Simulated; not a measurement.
# Pb_Mg (0) in a 54-atom cell of MgO (Fm-3m), part 2 of 2

Wanted: the geometry of Pb_Mg at charge 0 in MgO (Fm-3m), and the states that it brings. We take a cell of 54 host atoms with 1 Mg taken out and 1 Pb put in.

Plane-wave PAW DFT, r2SCAN; relaxation and single points of a defect supercell.

So far: The starting structure; Geometry, r2SCAN.

## (3) Levels and charges at this geometry

Level of this step: plane-wave PAW DFT, r2SCAN; single point of a neutral defect supercell on the structure relaxed with r2SCAN; PAW set soft_1.

The relaxed structure is kept and the sampling changed to a 2×2×2 shifted mesh. This run also reports how far each state near the gap is spread.

The sampling is now a 2×2×2 shifted mesh.

Contents of q0.point/input.yaml:

```yaml
crystal:
  checkpoint: "../q0.relax.run"
  host: checkpoint
basis:
  ecutwfc: 500
  xc_grid: 2
hamiltonian:
  xc: r2scan
  pseudopotentials: { kind: paw, paw: { folder: soft_1 } }
kpoints:
  mp_grid: { grid: [2, 2, 2], shift: [0.5, 0.5, 0.5] }
scf:
  occupations: { method: fermi_dirac, width: 0.01 }
  max_iter: 60
output:
  forces: true
  eigenvalues: true
  charged_corrections:
    epsilon: 3.24
    static_epsilon: 10.37
    defect_position: [0.666667, 0.666667, 0.333333]
  eigenstates: { localisation: true }
  populations: true
  band_densities: [{ bands: [v1, v1] }, { bands: [c1, c1] }]
  write_density: true
  write_potential: true
  volumetric_format: npy
checkpoint:
  read: "../q0.relax.run"
  write: "../q0.point.run"
  compress: false
  write_wavefunctions: false
  write_every: 100000
```

Launch:

```
dft run input.yaml --threads 4 --pin off --max-ram 7536MiB --backend cpu --events-out ev --progress --plain --runs-dir out
```

Numbers of over 12 decimals in the logs are rounded to 6 here.

The log of the run:

```text
[...]
crystal.checkpoint: the structure is that of <dir>, a `relax` run, at its step 5: its result, under r2scan at a charge of 0 e; 54 atoms read, 0 with a starting moment; crystal.structure_sha256 for this input is
[...]
Crystal: 54 atoms, lattice volume = 502.776 Å³
Basis set: ecut = 500 eV, 12675 PW (Γ), exchange–correlation on 144×144×144 points (8 copies of the dense FFT grid, shifted against one another)
Bands: 272, of which v1, the nominal top of the filled ones, is band 218 counted from 1 (217 counted from 0)
Symmetry: 1 space group operations
[...]
k-points: 4 of 8 (time reversal used)
[...]
Stability of the state it starts from, as read at its close in the unpolarized treatment: not read negative (Ritz values of 1 − χ₀K, real part plus size of imaginary part, from 1.0 to 1.2, by its mixing steps under no symmetry)
[...]
SCF iter   7: F=-77443.430555 eV  HF=-77443.430555 eV  |F-HF|=2.04e-10  |Δ(HF+E_count)|=   1.63e-8  Δρ=1.31e-6  dr2=4.85e-9  dr2_τ=6.03e-10  ethr=2.29e-11  ⟨swp⟩=15.2  Hψ=7557  notcnv=0
SCF 1 converged in 7 iterations: F = -77443.430555 eV  dr2 = 4.85e-9
[...]
SCF converged after 7 iterations
Free energy (F): -77443.430555 eV
[...]
Internal energy: -77443.430555 eV  (E = F + TS)
E sigma→0 (E₀):  -77443.430555 eV
Fermi energy:    12.653447 eV
[...]
--- Forces (eV/Å), atoms counted from 1 ---
  atom   1  Mg    -0.00000678     0.00071831    -0.00877367
  atom   2  O     -0.00523421    -0.00518483     0.00307627
  [... 25 atoms left out ...]
  atom  28  O      0.00171026     0.00213575    -0.07893554
  [... 3 atoms left out ...]
  atom  32  O      0.00088872    -0.07866182     0.00282764
  atom  33  Mg     0.00019891     0.01351887     0.01345153
  atom  34  O      0.07798558    -0.00087619     0.00038906
  [... 9 atoms left out ...]
  atom  44  O     -0.07740470     0.00163731     0.00267728
  atom  45  Mg     0.01342801     0.00038305     0.01221917
  atom  46  O     -0.00128606     0.07815180    -0.00078303
  [... 2 atoms left out ...]
  atom  49  Mg     0.01311843     0.01273930    -0.00002129
  atom  50  O     -0.00163111    -0.00134973     0.07725243
  atom  51  Pb     0.00052420     0.00042399     0.00104367
  [... 3 atoms left out ...]
  max |Σ_I F_I| component: 1.88e-2 eV/Å
--- Band table (eV) ---
[...]
[... further k-points left out ...]
--- Löwdin populations: 54 sites ---
  site symbol       q [e]
     0     Mg      8.4312
     1      O      7.4274
  [... 25 atoms left out ...]
    27      O      7.3072
  [... 3 atoms left out ...]
    31      O      7.3072
    32     Mg      8.4261
    33      O      7.3072
  [... 9 atoms left out ...]
    43      O      7.3072
    44     Mg      8.4260
    45      O      7.3072
  [... 2 atoms left out ...]
    48     Mg      8.4261
    49      O      7.3073
    50     Pb     13.3837
  [... 3 atoms left out ...]
  spilling = 0.008370 (of n_electrons = 436.000000)
--- Band densities, each state counted as filled ---
  window                                       electrons  max residual (eV)  cut levels
  bands: [v1, v1]                               2.000000             3.3e-9           0
  bands: [c1, c1]                               2.000000             1.1e-4           0
```

Elapsed: 53 s, on 4 threads of Arm Neoverse V2, shared host; peak memory 3.5 GiB; 3.4 min of CPU time.

In the SCF lines HF is the Harris–Foulkes energy and dr2 the Hartree energy of the density residual, in eV; the loop may stop once dr2 is under the threshold and the program's other checks hold. Hψ counts applications of the Hamiltonian.

Under r2SCAN at a 2×2×2 shifted mesh the largest force component on this structure is 0.08 eV/Å.

From eigenstates.tsv, first k-point; energies on the run's zero. The participation number counts the atoms that a state is spread over, of 54; bands count from 0.

```csv
spin,band,energy (eV),occupation,participation,largest share on,share
both,212,7.737,2.00,23.9,O34,0.07
both,213,7.905,2.00,19.4,O32,0.09
both,214,7.905,2.00,19.4,O34,0.09
both,215,8.132,2.00,29.6,O38,0.04
both,216,8.132,2.00,29.6,O12,0.04
both,217,10.590,2.00,7.3,Pb51,0.27
both,218,14.559,0.00,48.5,Pb51,0.06
both,219,15.298,0.00,17.5,Pb51,0.19
both,220,15.311,0.00,10.6,Pb51,0.24
both,221,15.312,0.00,10.6,Pb51,0.24
both,222,16.538,0.00,49.4,O26,0.03
```

Under r2SCAN at the first k-point of a 2×2×2 shifted mesh, the highest filled state is spread over 7 of 54 atoms, and the lowest empty one, 3.97 eV above it, is spread over 49 of 54 atoms.

Löwdin populations of the atoms near the centre, and their excess over far atoms of the same element, which can also hold differences between inequivalent host sites (the log counts sites from 0):

```csv
atom,distance from the centre (Å),electrons,excess
Pb51,0.01,13.384,-
O28,2.30,7.307,-0.121
O32,2.31,7.307,-0.120
O44,2.31,7.307,-0.120
O34,2.32,7.307,-0.120
O46,2.32,7.307,-0.120
O50,2.32,7.307,-0.120
Mg33,3.01,8.426,-0.008
```

Smooth density of the highest filled band in the ac plane at fractional y = 0.667, through the centre, with atoms of Mg and Pb within 0.45 Å of it.

Ten even steps from '0' (-0.34 Å⁻³) to '9' (0.12 Å⁻³), each cell a mean:
```
7777777777777777777777777
7777777777777777777777777
7777777777777777777777777
7777777777777777777777777
7777777777777777777777777
7777777777777777777777777
7777777777777777777777777
7777777777777777777777777
7777777777777777777777777
7777777777777777777777777
7777777777777777777777777
7777777777777777777777777
7777777777777889887777777
7777777777777899998777777
7777777777777897589877777
7777777777777896018977777
7777777777777789426987777
7777777777777779989987777
7777777777777777899987777
7777777777777777778877777
7777777777777777777777777
7777777777777777777777777
7777777777777777777777777
7777777777777777777777777
```
Columns run along a (8.9 Å), rows up along c (8.9 Å). Atoms in or near the plane, at fractional coordinates: Mg at (0.01, 0.00), Mg at (0.01, 0.33), Mg at (0.00, 0.67), Mg at (0.33, 0.00), Mg at (0.33, 0.33), Mg at (0.33, 0.67), Mg at (0.67, 0.00), Pb at (0.67, 0.33), Mg at (0.67, 0.67).

Smooth density of the lowest empty band in the ac plane at fractional y = 0.667, through the centre, with atoms of Mg and Pb within 0.45 Å of it.

Ten steps, logarithmic in the rise over the least value, from '0' (0.12 × 1e-2 Å⁻³) to '9' (3.62 × 1e-2 Å⁻³), each cell a mean:
```
4423333122022221441344432
1323323310122222220232222
2233322332222222322221112
2333333322222222332222112
3323333322112222332222222
2322333222212221222222211
1233332431333320322222201
3123231452344441340222203
3212222121566554220122210
0012112334677766542222121
2222212346788887754332112
2222222346789998865433222
2222222345789999876443322
1222221245689998776554321
1122320114678988966765420
4323332432567878996787642
1313332232356775899898763
2012222200245566678899765
4322222222234456789999865
4322222222233446789999876
4321222222123345678888876
4321122122112333567777765
2222221110212211345666653
4222231232122210313555542
```
Columns run along a (8.9 Å), rows up along c (8.9 Å). Atoms in or near the plane, at fractional coordinates: Mg at (0.01, 0.00), Mg at (0.01, 0.33), Mg at (0.00, 0.67), Mg at (0.33, 0.00), Mg at (0.33, 0.33), Mg at (0.33, 0.67), Mg at (0.67, 0.00), Pb at (0.67, 0.33), Mg at (0.67, 0.67).

Electrostatic potential energy in the ac plane at fractional y = 0.667, through the centre, with atoms of Mg and Pb within 0.45 Å of it. With pseudopotentials it is smooth inside the atoms' cores, unlike the true potential.

Ten even steps from '_' (-78 eV) to '@' (12 eV), each cell a mean:
```
__..**@@@@@@%%++..__++%%@@@@@@**..__--%%@@@@@@%%--
++==##@@@@@@@@%%**++**%%@@@@@@@@**==++%%@@@@@@@@%%
@@%%%%@@@@@@@@@@@@%%%%@@@@@@@@@@@@%%%%@@@@@@@@@@@@
@@@@@@@@@@@@@@@@@@@@@@@@@@@@@@@@@@@@@@@@@@@@@@@@@@
@@@@@@@@@@@@@@@@@@@@@@@@@@@@@@@@@@@@@@@@@@@@@@@@@@
%%@@@@@@@@@@##**##@@@@@@@@@@%%**##%%@@@@@@@@@@####
--##@@@@@@@@++::::**@@@@@@@@##--..==%%@@@@@@%%++::
__--%%@@@@@@**..__..##@@@@@@%%--____==%%@@@@@@++__
__..**@@@@@@%%++....++@@@@@@@@##::__--%%@@@@@@%%--
++++##@@@@@@@@%%##++##@@@@@@@@@@##****%%@@@@@@@@%%
@@%%@@@@@@@@@@@@@@@@@@@@@@@@@@@@@@@@%%@@@@@@@@@@@@
@@@@@@@@@@@@@@@@@@@@@@@@@@@@@@@@@@@@@@@@@@@@@@@@@@
@@@@@@@@@@@@@@@@@@@@@@@@@@@@%%%%%%@@@@@@@@@@@@@@@@
%%@@@@@@@@@@%%##%%@@@@@@@@%%**++++##%%@@@@@@@@####
--##@@@@@@@@**::--**@@@@@@%%++++++++**@@@@@@%%++::
__::##@@@@@@**..__::##@@@@@@**++**++++##@@@@@@**__
__..**@@@@@@%%==____++@@@@@@%%++++++++++%%@@@@%%==
**++##@@@@@@@@%%**++##@@@@@@@@##++++++**%%@@@@@@%%
@@%%@@@@@@@@@@@@@@%%@@@@@@@@@@@@%%##**##@@@@@@@@@@
@@@@@@@@@@@@@@@@@@@@@@@@@@@@@@@@@@@@@@@@@@@@@@@@@@
@@@@@@@@@@@@@@@@@@@@@@@@@@@@@@@@@@@@@@@@@@@@@@@@@@
%%@@@@@@@@@@%%##%%@@@@@@@@@@%%####@@@@@@@@@@@@%%##
==##@@@@@@@@**::::**@@@@@@@@##==::++%%@@@@@@%%++::
__--%%@@@@@@##..__..##@@@@@@%%--____++@@@@@@@@++__
```
Columns run along a (8.9 Å; values clipped at the 3rd and 97th percentile), rows up along c (8.9 Å). Atoms in or near the plane, at fractional coordinates: Mg at (0.01, 0.00), Mg at (0.01, 0.33), Mg at (0.00, 0.67), Mg at (0.33, 0.00), Mg at (0.33, 0.33), Mg at (0.33, 0.67), Mg at (0.67, 0.00), Pb at (0.67, 0.33), Mg at (0.67, 0.67).

From the caveats of place-levels on the r2SCAN run of this state at a 2×2×2 shifted mesh, each cut to its opening words:

- charge 0: its alignment with the host at atomic sites is doubtful: the cell is too small to show whether the defect's potential has decayed: take a larger one

## (4) Outcome

| Quantity | Value |
| --- | --- |
| charge | 0 |
| total moment | none, the run has no spin polarisation |
| energy gained in the first finished relaxation of this state as set up | 3.78 eV, from the randomly displaced start |
| largest displacement from the ideal sites | 0.21 Å |
| neighbours of Pb51 | O 2.31, O 2.31, O 2.31, O 2.31, O 2.31, O 2.31 Å |
| move of Pb51 off its site | 0.00 Å |
| highest filled state at the first k-point | spread over 7 of 54 atoms |
| lowest empty state at the first k-point | 3.97 eV above it, spread over 49 of 54 atoms |

What this shows: At charge 0 the cell relaxes by 3.78 eV from its start (a figure that depends in part on that start) in its first finished relaxation; after the last one (r2SCAN) atoms stand up to 0.21 Å from the ideal sites; at the first k-point the highest filled state is spread over 7 of 54 atoms and the lowest empty one lies 3.97 eV above it. place-levels (r2SCAN) holds charge 0 at 0 μB, and puts (+1/0) at 2.49 eV and (0/−1) at 6.17 eV (with band filling) above the valence top, with a gap of 5.68 eV. The energy fell by 3.777 eV from the randomly displaced start; against the sites as typed, O44 ends farthest off, by 0.21 Å, once the mean shift is taken out. What this leaves open: the images are only 8.9 Å apart; r2SCAN makes the gap too small and tends to spread out bound carriers; spin–orbit coupling, which can matter with heavy atoms, is left out.

[Logs are printed without paths, hosts, clocks, repeated set-up lines and the standing remarks that a program may print on its own settings, such as how far it seeks lower states.]

[Hosts, paths, dates, database ids (printed as entryN), source tags and the programs' standing remarks are cut or masked in the printed files.]

[A defect's name tells the site on which it was built; relaxed atoms can leave that site.]

[For some hosts the program warned that the k-mesh of the response run may be too coarse for force constants and the static dielectric constant; such warnings are not shown here.]
